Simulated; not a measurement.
# Effective band structure of CaSnF6, part 2 of 2

How much of the parent's band structure survives the superstructure in CaSnF6? Spin–orbit coupling is left out of the bands unless a step names it.

DFT, r2SCAN, plane-wave PAW, default files, scalar-relativistic.

So far: Starting point; Effective bands.

## (2) Effective bands (continued)

Shapes are the site's partial DOS without matrix elements, which overweights lines from ligand s bands. Table of intensity, F K by emission energy less the core level's binding energy, zero at the valence-band maximum; read off at these points:

emission energy less the core level's binding energy (eV), intensity, F K (% of the unpolarised maximum) and a bar:
```
    -23.0        0.0 
    -22.0        0.1 
    -21.0        0.1 
    -20.0        0.1 
    -19.0        0.1 
    -18.0        0.4 
    -17.0        0.4 
    -16.0        0.2 
    -15.0        0.1 
    -14.0        0.1 
    -13.0        0.1 
    -12.0        0.1 
    -11.0        0.1 
    -10.0        0.1 
     -9.0        0.2 
     -8.0        0.2 
     -7.0        0.4 
     -6.0        1.2 
     -5.0        6.9 ##
     -4.0        2.8 #
     -3.0       23.8 #######
     -2.8       27.0 ########
     -2.0       16.6 #####
     -1.0       92.3 ############################
     -0.8       99.5 ##############################
      0.0       48.8 ###############
      1.0        3.1 #
```

Sums over each group's atoms; left-over states aren't shared out by site. Site centres, by row:

| group | element | shell | occupied states | centre of occupied part (eV) | centre up to the window's top (eV) |
| --- | --- | --- | --- | --- | --- |
| Sn1 | Sn | 5s | 0.7027 | -9.689 | 1.317 |
| Sn1 | Sn | 5p | 1.088 | -11.03 | 4.652 |
| Sn1 | Sn | 4d | 9.996 | -18.27 | -18.27 |
| Ca2 | Ca | 4s | 0.2099 | -12.55 | 5.222 |
| Ca2 | Ca | 3p | 5.903 | -16.98 | -16.98 |
| Ca2 | Ca | 4p | 0.08753 | -2.227 | -1.566 |
| F3 | F | 2s | 11.34 | -20.58 | -19.43 |
| F3 | F | 2p | 34.34 | -1.343 | -1.084 |

Shapes are the site's partial DOS without matrix elements, which overweights lines from ligand s bands. Emission peaks, by row:

| line | energy (eV) | height (%) |
| --- | --- | --- |
| F K | -5.011 | 6.902 |
| F K | -2.761 | 27.21 |
| F K | -0.7614 | 100 |

The spectra weight each projected shell by its atomic cross section (Dirac–Hartree–Slater) and angular factor, for linear light with the analyser at 54.7° from the polarisation. Broadening, on top of any smearing of the DOS itself: a Gaussian of 0.2 eV and a Lorentzian of 0.2 eV plus 0.03 times the binding energy (full widths), Fermi edge at 77 K. Curves are cut 10 eV under the photon energy, above any shell that the free atom's threshold puts out of reach, or at the lower edge of the window: 11.2 eV at 21.2 eV, 23.2 eV at 40.8 eV, 23.2 eV at 1486.7 eV, 23.2 eV at 2150 eV and 23.2 eV at 8047.8 eV. A star in tables and legends marks shells that hold the states left over by the projection (0.5 % of the filled ones), a stand-in for orbitals that the files don't project on. Dipole terms alone, which is rough above 3 keV; no background, satellites or final-state effects.

How the area divides among the shells (%):

| shell | 21.2 eV | 40.8 eV | 1486.7 eV | 2150 eV | 8047.8 eV |
| --- | --- | --- | --- | --- | --- |
| Sn 5s | 0.0 | 0.0 | 0.7 | 1.0 | 4.5 |
| Sn 5p | 0.5 | 0.1 | 0.6 | 0.8 | 2.3 |
| Sn 4d | 0.0 | 16.1 | 56.7 | 57.1 | 45.7 |
| Ca 3p | 0.0 | 2.5 | 10.5 | 10.0 | 8.3 |
| F 2s | 0.0 | 3.8 | 24.6 | 26.0 | 37.0 |
| F 2p | 98.0 | 76.8 | 6.8 | 5.0 | 2.0 |

States with weight above 0.08 nearest the zero at Γ of the zone, within the window kept, -3.1 to 7.7 eV (levels that the program groups as degenerate share a row):

| E (eV) | weight, total |
| --- | --- |
| -2.69 | 2.29 |
| -1.46 | 0.22 |
| -1.20 | 0.43 |
| -0.60 | 2.70 |
| -0.52 | 2.78 |
| 0.00 | 0.22 |
| 6.60 | 0.70 |

States with weight above 0.08 nearest the zero at X of the zone, within the window kept, -3.1 to 7.7 eV (levels that the program groups as degenerate share a row):

| E (eV) | weight, total |
| --- | --- |
| -2.61 | 1.44 |
| -2.55 | 0.35 |
| -1.36 | 0.60 |
| -1.21 | 0.21 |
| -0.95 | 0.83 |
| -0.90 | 1.02 |
| -0.77 | 0.25 |
| -0.60 | 0.93 |
| -0.55 | 1.80 |
| -0.47 | 0.98 |

States with weight above 0.08 nearest the zero at M of the zone, within the window kept, -3.1 to 7.7 eV (levels that the program groups as degenerate share a row):

| E (eV) | weight, total |
| --- | --- |
| -2.55 | 0.65 |
| -1.49 | 0.93 |
| -1.36 | 0.40 |
| -1.21 | 0.79 |
| -0.95 | 0.17 |
| -0.90 | 0.97 |
| -0.77 | 1.75 |
| -0.55 | 0.20 |
| -0.47 | 1.02 |
| 0.00 | 0.93 |

States with weight above 0.08 nearest the zero at R of the zone, within the window kept, -3.1 to 7.7 eV (levels that the program groups as degenerate share a row):

| E (eV) | weight, total |
| --- | --- |
| -2.69 | 0.70 |
| -1.46 | 2.78 |
| -1.20 | 1.57 |
| -0.60 | 0.30 |
| -0.52 | 0.22 |
| 0.00 | 2.78 |
| 6.60 | 0.30 |

At this level the gap is 6.60 eV on the path.

## (3) What came out

| Property | Result |
| --- | --- |
| least gap of the main run, on its meshes and path | 6.60 eV |
| valence top among the solved points | 0.00 eV, weight 0.93 at (0.50, 0.50, 0.50) of the small cell's zone |
| conduction bottom among the solved points | 6.60 eV, weight 0.70 at (0.00, 0.00, 0.00) of the small cell's zone |
| weight of the stored levels near the edges (6 eV each way at most) held by levels of under half a state | 17 %, in 6.5 levels a point |
| strongest listed peak within 13 eV of the zero, at 1486.7 eV | 1.0 eV binding, mostly F 2p |
| strongest listed peak within 13 eV of the zero, at 21.2 eV | 0.6 eV binding, mostly F 2p |

What this shows: In CaSnF6, 58 % of the unfolded weight of the stored levels near the edges (6 eV each way at most) lies in levels of weight 0.8 or more, which follow one band of the small cell, and 17 % in levels under 0.5; close or degenerate levels can share a band's weight without a visible splitting, and the cell has a gap of 6.60 eV. At 21.2 eV the valence spectrum has its highest listed peaks within 10.8 eV at 0.6 eV (F 2p) and 2.8 eV (F 2p). At 1486.7 eV the valence spectrum has its highest listed peaks within 13 eV at 0.7 eV (F 2p), 1.0 eV (F 2p), 2.8 eV (F 2p) and 5.0 eV (mixed, Sn 5s leading), and the deeper Sn 4d line at 18.4 eV is higher still (without the spin–orbit splitting that a measurement shows). The shell named is the one with most of the intensity, cross sections included, not always the one with most states there. In the main run, from 1486.7 eV towards hard X-rays the F 2s share grows by 12 points, as its cross section falls more slowly with photon energy than those of the shells it gains on. The structure comes from a computed Materials Project entry, not from a measurement. Semilocal functionals put filled localised shells such as Sn 4d too near the top of the filled states. Spin–orbit coupling is left out, which matters for the heavy atoms here. Semilocal Kohn–Sham gaps are too small. The small cell is a construct: the lattice that results if the sites told apart by the superstructure are taken as alike. No such crystal need exist. Point labels of the unfolded spectra are those of the small cell's ideal zone; band tables of other cells use their own zones, and a strained cell shifts the points a little. In an ordered cell, fractional weights come from the new period, which folds the small cell's bands onto each other and mixes them.

Run time: 6.4 s on 4 threads of AMD EPYC 9R45 (Zen 5), shared host (SCF, states at listed k-points, bands and DOS, r2SCAN, CaSnF6, 8 atoms, k-mesh 6×6×6, cutoff 500 eV, dense mesh 8×8×8).

[Logs are printed without paths, hosts, clocks, repeated set-up lines and the standing remarks that a program may print on its own settings, such as how far it seeks lower states.]

[Hosts, paths, dates, database ids (printed as entryN), source tags and the programs' standing remarks are cut or masked in the printed files.]

[Maps of the electrostatic potential energy from the program leave out the sawtooth potential of an applied field or a dipole correction, so their vacuum need not be flat; work functions include it.]
